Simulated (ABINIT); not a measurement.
# CaO (P6_3/mmc): a self-consistent loop beyond G0W0, cycle by cycle

Aim: iterate the self-energy on CaO (P6_3/mmc) and follow the gap from cycle to cycle.

Main program and level: ABINIT 10.8.3; LDA and many-body steps on it, plane waves.

## (1) The structure

The structure is hexagonal, space group P6_3/mmc (No. 194). Conventional cell: a = 3.992 Å, b = 3.992 Å, c = 4.785 Å, α = 90.00°, β = 90.00°, γ = 120.00°. Ca has 5 O at 2.30 to 2.39 Å nearest. O has 5 Ca at 2.30 to 2.39 Å nearest. Farther neighbours and most contacts between anions are not listed.

The cell and positions are those that the Materials Project relaxed with its own functionals (PBE, PBE+U or r2SCAN), kept fixed. This is not the form that CaO usually takes at ambient conditions.

## (2) Empty states on the mesh, 3×3×2 mesh, 63 bands

This step: ABINIT 10.8.3; DFT, LDA, plane waves, norm-conserving pseudopotentials.

The sums over transitions need many empty states on a uniform mesh; this step solves for them.

run.abi reads:

```
acell 3*1.0 Angstrom
rprim 
  3.991975824494 -0.000000000024 0.000000000000
  -1.995987912227 3.457152475317 0.000000000000
  0.000000000000 0.000000000000 4.784840010000
ntypat 2
znucl 20 8
natom 4
typat 1 1 2 2
xred 
  0.333333333333 0.666666666667 0.750000000000
  0.666666666667 0.333333333333 0.250000000000
  0.333333333333 0.666666666667 0.250000000000
  0.666666666667 0.333333333333 0.750000000000
pp_dirpath "pseudos"
pseudos "Ca.upf, O.upf"
ecut 36
ngkpt 3 3 2
nshiftk 1
shiftk 0 0 0
kptopt 1
chksymbreak 0
iscf -2
irdden 1
istwfk *1
nband 63
nbdbuf 4
tolwfr 1e-09
nstep 60
prtvol 0
indata_prefix "in"
outdata_prefix "out"
tmpdata_prefix "tmp"
```

Started as:

```bash
OMP_NUM_THREADS=1 mpirun -n 8 abinit run.abi > log
```

Numbers of over 12 decimals in the logs are rounded to 6 here.

The program printed:

```text
.Version 10.8.3 of ABINIT. v10.8.2 released Aug 2026.

 Symmetries : space group P6_3/m m c (#194); Bravais hP (primitive hexag.)
[... echo of the input left out ...]
== DATASET  1 ==================================================================
-   mpi_nproc: 8, omp_nthreads: 1 (-1 if OMP is not activated)
-    --> not optimal distribution: autoparal keyword recommended in input file <--

--- !DatasetInfo
iteration_state: {dtset: 1, }
dimensions: {natom: 4, nkpt: 6, mband: 63, nsppol: 1, nspinor: 1, nspden: 1, mpw: 4632, }
cutoff_energies: {ecut:  36.0, pawecutdg:  -1.0, }
[...]
0.92159    0.96387    1.09456    1.11022    1.11022    1.12617    1.20022    1.21192
   1.23312    1.32714    1.32714    1.35290    1.35290    1.37272    1.37272    1.40169
   1.41764    1.41764    1.44537    1.45273    1.45273    1.51619    1.51622
 prteigrs : prtvol=0 or 1, do not print more k-points.

== END DATASET(S) ==============================================================
================================================================================

 -outvars: echo values of variables after computation  --------
            nband          63
             nkpt           6
          spgroup         194
 [... the other variables as echoed above ...]

 Calculation completed.
```

Elapsed: 9.1 s, on 8 MPI ranks of Arm Neoverse V1, shared host; peak memory 0.61 GiB.

Numbers from this step:

| Quantity | Value |
| --- | --- |
| gap | 3.023 eV |
| k of the valence top | 0, 0, 0 |
| k of the conduction bottom | 0, 0, 0 |
| least direct gap | 3.023 eV |
| k points computed | 6 |
| lowest point of the top converged band, above the valence top | 35.18 eV |

On this mesh the gap is 3.023 eV.

The density comes from a self-consistent run that is not shown.

## (3) Screening, 3×3×2 mesh, 59 bands, screening to 106.1 eV

The RPA dielectric matrix is built and inverted for each q.

This step: RPA screening on LDA, plane waves, norm-conserving pseudopotentials.

run.abi, as its differences from that of step 2:

```diff
@@ -22,10 +22,11 @@
 chksymbreak 0
-iscf -2
-irdden 1
 istwfk *1
-nband 63
-nbdbuf 4
-tolwfr 1e-09
-nstep 60
-prtvol 0
+occopt 1
+irdwfk 1
+optdriver 3
+nband 59
+ecuteps 3.9
+inclvkb 2
+awtr 1
+symchi 1
 indata_prefix "in"
```

The program printed:

```text
.Version 10.8.3 of ABINIT. v10.8.2 released Aug 2026.

 Symmetries : space group P6_3/m m c (#194); Bravais hP (primitive hexag.)
[... echo of the input left out ...]
== DATASET  1 ==================================================================
-   mpi_nproc: 8, omp_nthreads: 1 (-1 if OMP is not activated)

--- !DatasetInfo
iteration_state: {dtset: 1, }
dimensions: {natom: 4, nkpt: 6, mband: 59, nsppol: 1, nspinor: 1, nspden: 1, mpw: 4632, }
cutoff_energies: {ecut:  36.0, pawecutdg:  -1.0, }
electrons: {nelect:   3.20000000E+01, charge:   0.00000000E+00, occopt:   1.00000000E+00, tsmear:   1.00000000E-02, }

 SCREENING: Calculation of the susceptibility and dielectric matrices

 Based on a program developped by R.W. Godby, V. Olevano, G. Onida, and L. Reining.
 Incorporated in ABINIT by V. Olevano, G.-M. Rignanese, and M. Torrent.
.Using double precision arithmetic ; gwpc =  8

[... cell and pseudopotentials left out ...]
--------------------------------------------------------------------------------

 ==== K-mesh for the wavefunctions ====
 Number of points in the irreducible wedge :     6
[... list of points left out ...]
 Together with 24 symmetry operations and time-reversal symmetry
 yields    18 points in the full Brillouin Zone.

 ==== Q-mesh for the screening function ====
 Number of points in the irreducible wedge :     6
[... list of points left out ...]
 Together with 24 symmetry operations and time-reversal symmetry
 yields    18 points in the full Brillouin Zone.

 setmesh: FFT mesh size selected  =    24x   24x   36
          total number of points  =        20736

 vcoul_init : cutoff-mode = AUXILIARY_FUNCTION
 q-points for optical limit:   1
     1)      0.000010    0.000020    0.000030

- screening: taking advantage of time-reversal symmetry
- Maximum band index for partially occupied states nbvw = 16
- Remaining bands to be divided among processors   nbcw = 43
- Number of bands treated by each node ~5

 Number of electrons calculated from density =   32.0000; Expected =   32.0000
 average of density, n =  0.071809
 r_s =    1.4925
 omega_plasma =   25.8491 [eV]

 calculating chi0 at frequencies [eV] :
  1    0.000000E+00    0.000000E+00
  2    0.000000E+00    2.584910E+01

--------------------------------------------------------------------------------
  q-point number  1        q = ( 0.000000, 0.000000, 0.000000) [r.l.u.]
--------------------------------------------------------------------------------
[... chi0 elements left out ...]
 For q-point:  0.000010 0.000020 0.000030
  dielectric constant =   3.4557
  dielectric constant without local fields =   3.8338

  Average fulfillment of the sum rule on Im[epsilon] for q-point    1 :     42.64  [%]
[... wings left out ...]
  q-point number  2        q = ( 0.333333, 0.000000, 0.000000) [r.l.u.]
--------------------------------------------------------------------------------
[... chi0 elements left out ...]
  Average fulfillment of the sum rule on Im[epsilon] for q-point    2 :     53.44  [%]

 [... 4 further q-points ...]
```

Run time: 5.7 s. Hardware: 8 MPI ranks; peak memory 1.1 GiB.

This step gave:

```yaml
eps_infinity_with_local_fields_on_this_mesh_along_the_program_s_q_direction: 3.456
the_same_without_local_fields: 3.834
plasma_frequency: 25.85 eV
plane_waves_in_the_screening_matrix: 159
```

Local fields lower ε∞ by 10 %. On a Γ-centred mesh this coarse the value itself is usually too large, while a short band sum pulls it down.

## (4) G0W0

The self-energy is evaluated for the states that the input lists, and the levels follow from it, in one-shot runs by the linearised quasiparticle equation.

This step: G0W0 on LDA, plane waves, norm-conserving pseudopotentials.

run.abi, as its differences from that of step 3:

```diff
@@ -25,8 +25,15 @@
 irdwfk 1
-optdriver 3
+optdriver 4
 nband 59
+gwcalctyp 0
+ecutsigx 36
+symsigma 1
+nkptgw 1
+kptgw 
+  0.0000000000 0.0000000000 0.0000000000
+bdgw 
+  15 19
 ecuteps 3.9
-inclvkb 2
-awtr 1
-symchi 1
+irdscr 1
+ppmodel 1
 indata_prefix "in"
```

The program printed:

```text
.Version 10.8.3 of ABINIT. v10.8.2 released Aug 2026.

 Symmetries : space group P6_3/m m c (#194); Bravais hP (primitive hexag.)
[... echo of the input left out ...]
== DATASET  1 ==================================================================
-   mpi_nproc: 8, omp_nthreads: 1 (-1 if OMP is not activated)

--- !DatasetInfo
iteration_state: {dtset: 1, }
dimensions: {natom: 4, nkpt: 6, mband: 59, nsppol: 1, nspinor: 1, nspden: 1, mpw: 4632, }
cutoff_energies: {ecut:  36.0, pawecutdg:  -1.0, }
electrons: {nelect:   3.20000000E+01, charge:   0.00000000E+00, occopt:   1.00000000E+00, tsmear:   1.00000000E-02, }

 SIGMA: Calculation of the GW corrections

 Based on a program developped by R.W. Godby, V. Olevano, G. Onida, and L. Reining.
 Incorporated in ABINIT by V. Olevano, G.-M. Rignanese, and M. Torrent.
.Using double precision arithmetic ; gwpc =  8

[... cell and pseudopotentials left out ...]
--------------------------------------------------------------------------------

 ==== K-mesh for the wavefunctions ====
 Number of points in the irreducible wedge :     6
[... list of points left out ...]
 Together with 24 symmetry operations and time-reversal symmetry
 yields    18 points in the full Brillouin Zone.

 ==== Q-mesh for screening function ====
 Number of points in the irreducible wedge :     6
[... list of points left out ...]
 Together with 24 symmetry operations and time-reversal symmetry
 yields    18 points in the full Brillouin Zone.

 vcoul_init : cutoff-mode = AUXILIARY_FUNCTION
 q-points for optical limit:   1
     1)      0.000010    0.000020    0.000030
 setmesh: FFT mesh size selected  =    36x   36x   50
          total number of points  =        64800

 Number of electrons calculated from density =   32.0000; Expected =   32.0000
 average of density, n =  0.071809
 r_s =    1.4925
 omega_plasma =   25.8491 [eV]

 === KS Band Gaps ===
  >>>> For spin  1
   Minimum direct gap =   3.0226 [eV], located at k-point      :   0.0000  0.0000  0.0000
   Fundamental gap    =   3.0226 [eV], Top of valence bands at :   0.0000  0.0000  0.0000
                                       Bottom of conduction at :   0.0000  0.0000  0.0000
 SIGMA fundamental parameters:
 PLASMON POLE MODEL  1
 number of plane-waves for SigmaX                 4603
 number of plane-waves for SigmaC and W            159
 number of plane-waves for wavefunctions          4603
 number of bands                                    59
 number of independent spin polarizations            1
 number of spinorial components                      1
 number of k-points in IBZ                           6
 number of q-points in IBZ                           6
 number of symmetry operations                      24
 number of k-points in BZ                           18
 number of q-points in BZ                           18
 number of frequencies for dSigma/dE                 9
 frequency step for dSigma/dE [eV]                0.25
 number of omega for Sigma on real axis              0
 max omega for Sigma on real axis  [eV]           0.00
 zcut for avoiding poles [eV]                     0.10

 EPSILON^-1 parameters (SCR file):
 dimension of the eps^-1 matrix on file            159
 dimension of the eps^-1 matrix used               159
 number of plane-waves for wavefunctions          4603
 number of bands                                    59
 number of q-points in IBZ                           6
 number of frequencies                               2
 number of real frequencies                          1
 number of imag frequencies                          1

 matrix elements of self-energy operator (all in [eV])

 Perturbative Calculation

--- !SelfEnergy_ee
iteration_state: {dtset: 1, }
kpoint     : [   0.000,    0.000,    0.000, ]
spin       : 1
KS_gap     :    3.023
QP_gap     :    4.540
Delta_QP_KS:    1.517
data: !SigmaeeData |
     Band     E0 <VxcDFT>   SigX SigC(E0)      Z dSigC/dE  Sig(E)    E-E0       E
       15   2.107 -17.717 -23.268   4.571   0.782  -0.279 -18.484  -0.767   1.340
       16   3.209 -19.263 -24.613   4.752   0.782  -0.278 -19.731  -0.468   2.741
       17   6.231  -8.815  -4.465  -3.119   0.853  -0.172  -7.765   1.050   7.281
       18   9.232 -13.968  -6.857  -3.710   0.839  -0.193 -11.117   2.852  12.084
       19   9.232 -13.968  -6.857  -3.710   0.839  -0.193 -11.117   2.852  12.084

== END DATASET(S) ==============================================================
================================================================================

 -outvars: echo values of variables after computation  --------
           etotal      0.0000000000E+00
            nband          59
             nkpt           6
          spgroup         194
 [... the other variables as echoed above ...]

 Calculation completed.
```

It took 2.7 s on 8 MPI ranks; peak memory 0.14 GiB.

This step gave:

```yaml
g0w0_gap_on_the_points_computed: 4.540 eV
starting_gap_on_the_mesh: 3.023 eV
k_of_the_valence_top: 0, 0, 0
k_of_the_conduction_bottom: 0, 0, 0
z_at_the_valence_top: 0.782
z_at_the_conduction_bottom: 0.853
least_direct_g0w0_gap_on_the_computed_points: 4.540 eV
```

The gap on the mesh goes from 3.02 eV to 4.54 eV, a correction of +1.52 eV.

## (5) evGW0, cycle 1

This step: evGW0 on LDA, plane waves, norm-conserving pseudopotentials.

run.abi, as its differences from that of step 4:

```diff
@@ -27,10 +27,20 @@
 nband 59
-gwcalctyp 0
+gwcalctyp 10
 ecutsigx 36
 symsigma 1
-nkptgw 1
+nkptgw 6
 kptgw 
   0.0000000000 0.0000000000 0.0000000000
+  0.3333333333 0.0000000000 0.0000000000
+  0.3333333333 0.3333333333 0.0000000000
+  0.0000000000 0.0000000000 0.5000000000
+  0.3333333333 0.0000000000 0.5000000000
+  0.3333333333 0.3333333333 0.5000000000
 bdgw 
-  15 19
+  11 28
+  11 28
+  11 28
+  11 28
+  11 28
+  11 28
 ecuteps 3.9
```

The program printed:

```text
.Version 10.8.3 of ABINIT. v10.8.2 released Aug 2026.

 Symmetries : space group P6_3/m m c (#194); Bravais hP (primitive hexag.)
[... echo of the input left out ...]
== DATASET  1 ==================================================================
-   mpi_nproc: 8, omp_nthreads: 1 (-1 if OMP is not activated)

--- !DatasetInfo
iteration_state: {dtset: 1, }
dimensions: {natom: 4, nkpt: 6, mband: 59, nsppol: 1, nspinor: 1, nspden: 1, mpw: 4632, }
cutoff_energies: {ecut:  36.0, pawecutdg:  -1.0, }
electrons: {nelect:   3.20000000E+01, charge:   0.00000000E+00, occopt:   1.00000000E+00, tsmear:   1.00000000E-02, }

 SIGMA: Calculation of the GW corrections

 Based on a program developped by R.W. Godby, V. Olevano, G. Onida, and L. Reining.
 Incorporated in ABINIT by V. Olevano, G.-M. Rignanese, and M. Torrent.
.Using double precision arithmetic ; gwpc =  8

[... cell and pseudopotentials left out ...]
--------------------------------------------------------------------------------

 ==== K-mesh for the wavefunctions ====
 Number of points in the irreducible wedge :     6
[... list of points left out ...]
 Together with 24 symmetry operations and time-reversal symmetry
 yields    18 points in the full Brillouin Zone.

 ==== Q-mesh for screening function ====
 Number of points in the irreducible wedge :     6
[... list of points left out ...]
 Together with 24 symmetry operations and time-reversal symmetry
 yields    18 points in the full Brillouin Zone.

 vcoul_init : cutoff-mode = AUXILIARY_FUNCTION
 q-points for optical limit:   1
     1)      0.000010    0.000020    0.000030
 setmesh: FFT mesh size selected  =    36x   36x   50
          total number of points  =        64800

 Number of electrons calculated from density =   32.0000; Expected =   32.0000
[...]
KS_gap     :    6.431
QP_gap     :    8.651
Delta_QP_KS:    2.221
data: !SigmaeeData |
     Band     E_DFT   <VxcDFT>   E(N-1)  <Hhartree>   SigX  SigC[E(N-1)]    Z     dSigC/dE  Sig[E(N)]  DeltaE  E(N)_pert E(N)_diago
[...]
--- !SelfEnergy_ee
iteration_state: {dtset: 1, }
kpoint     : [   0.333,    0.333,    0.500, ]
spin       : 1
KS_gap     :    5.538
QP_gap     :    7.923
Delta_QP_KS:    2.385
data: !SigmaeeData |
     Band     E_DFT   <VxcDFT>   E(N-1)  <Hhartree>   SigX  SigC[E(N-1)]    Z     dSigC/dE  Sig[E(N)]  DeltaE  E(N)_pert E(N)_diago
[...]
27    13.945   -10.417    13.945    24.362    -4.653    -3.864     0.836    -0.197    -8.829     1.588    15.533    17.780
       28    13.945   -10.417    13.945    24.362    -4.653    -3.864     0.836    -0.197    -8.829     1.588    15.533    17.780

 New Fermi energy :        1.850933E-01 Ha ,    5.036645E+00 eV

 === QP Band Gaps ===
  >>>> For spin  1
   Minimum direct gap =   4.8511 [eV], located at k-point      :   0.0000  0.0000  0.0000
   Fundamental gap    =   4.8511 [eV], Top of valence bands at :   0.0000  0.0000  0.0000
                                       Bottom of conduction at :   0.0000  0.0000  0.0000

 writing QP data on file : out_QPS

 Convergence of QP corrections
 >>>>> For spin  1 <<<<<
.  kptgw no:  1; Maximum DeltaE = (   1.050   0.000) for band index: 17
.  kptgw no:  2; Maximum DeltaE = (   1.502   0.000) for band index: 17
.  kptgw no:  3; Maximum DeltaE = (  -0.504   0.000) for band index: 16
.  kptgw no:  4; Maximum DeltaE = (   1.321   0.000) for band index: 17
.  kptgw no:  5; Maximum DeltaE = (   1.679  -0.000) for band index: 17
.  kptgw no:  6; Maximum DeltaE = (  -0.487   0.000) for band index: 16

== END DATASET(S) ==============================================================
================================================================================

 -outvars: echo values of variables after computation  --------
           etotal      0.0000000000E+00
            nband          59
             nkpt           6
          spgroup         194
 [... the other variables as echoed above ...]

 Calculation completed.
```

Elapsed: 16 s, on 8 MPI ranks; peak memory 2.2 GiB; 2.1 min of CPU time.

Numbers from this step:

- quasiparticle gap on the mesh: 4.851 eV
- gap of the density functional on the mesh: 3.023 eV
- k of the valence top: 0, 0, 0
- k of the conduction bottom: 0, 0, 0
- Z at the valence top: 0.782
- Z at the conduction bottom: 0.853
- least direct quasiparticle gap on the computed points: 4.851 eV

Against G0W0 in ABINIT (3×3×2 mesh, 59 bands, screening to 106.1 eV, Godby-Needs plasmon pole), the gap moves by +0.311 eV. This first cycle still uses the starting levels; it takes the full correction, at all points of the mesh, and its linearised value is 4.540 eV.

## (6) evGW0, cycle 2

The corrected levels of the last cycle go back in.

run.abi, as its differences from that of step 5:

```diff
@@ -48,2 +48,3 @@
 ppmodel 1
+irdqps 1
 indata_prefix "in"
```

The program printed:

```text
.Version 10.8.3 of ABINIT. v10.8.2 released Aug 2026.

 Symmetries : space group P6_3/m m c (#194); Bravais hP (primitive hexag.)
[... echo of the input left out ...]
== DATASET  1 ==================================================================
-   mpi_nproc: 8, omp_nthreads: 1 (-1 if OMP is not activated)

--- !DatasetInfo
iteration_state: {dtset: 1, }
dimensions: {natom: 4, nkpt: 6, mband: 59, nsppol: 1, nspinor: 1, nspden: 1, mpw: 4632, }
cutoff_energies: {ecut:  36.0, pawecutdg:  -1.0, }
[...]
.  kptgw no:  4; Maximum DeltaE = (  -0.002   0.000) for band index: 17
.  kptgw no:  5; Maximum DeltaE = (  -0.047   0.000) for band index: 18
.  kptgw no:  6; Maximum DeltaE = (  -0.052  -0.000) for band index: 17

== END DATASET(S) ==============================================================
================================================================================

 -outvars: echo values of variables after computation  --------
           etotal      0.0000000000E+00
            nband          59
             nkpt           6
          spgroup         194
 [... the other variables as echoed above ...]

 Calculation completed.
```

The job ended after 16 s (8 MPI ranks; peak memory 2.2 GiB; 2.2 min of CPU time).

Numbers from this step:

```
quasiparticle gap on the mesh                         : 4.816 eV
gap of the density functional on the mesh             : 3.023 eV
k of the valence top                                  : 0, 0, 0
k of the conduction bottom                            : 0, 0, 0
least direct quasiparticle gap on the computed points : 4.816 eV
```

Against the cycle before, the gap moves by −0.035 eV.

(Continued in part 2 of 3.)

[Paths, hosts, dates, memory and timing lines, banners, echoed tables and standing remarks are left out of the program output.]

[Logs are printed without paths, hosts, clocks, repeated set-up lines and the standing remarks that a program may print on its own settings, such as how far it seeks lower states.]

[Runs of the session that timed out or met a known fault of the program may be left out.]

[Hosts, paths, dates, database ids (printed as entryN), source tags and the programs' standing remarks are cut or masked in the printed files.]

[G0W0 gaps are taken among the corrected bands and points alone; a level outside them can change the order at an edge.]

[Where the unnamed code stands beside ABINIT at settings called matched, ABINIT's density can come from a denser mesh and the files from another edition; pairs whose starting gaps differed by over 0.03 eV were left out, so agreement reads better than it is.]
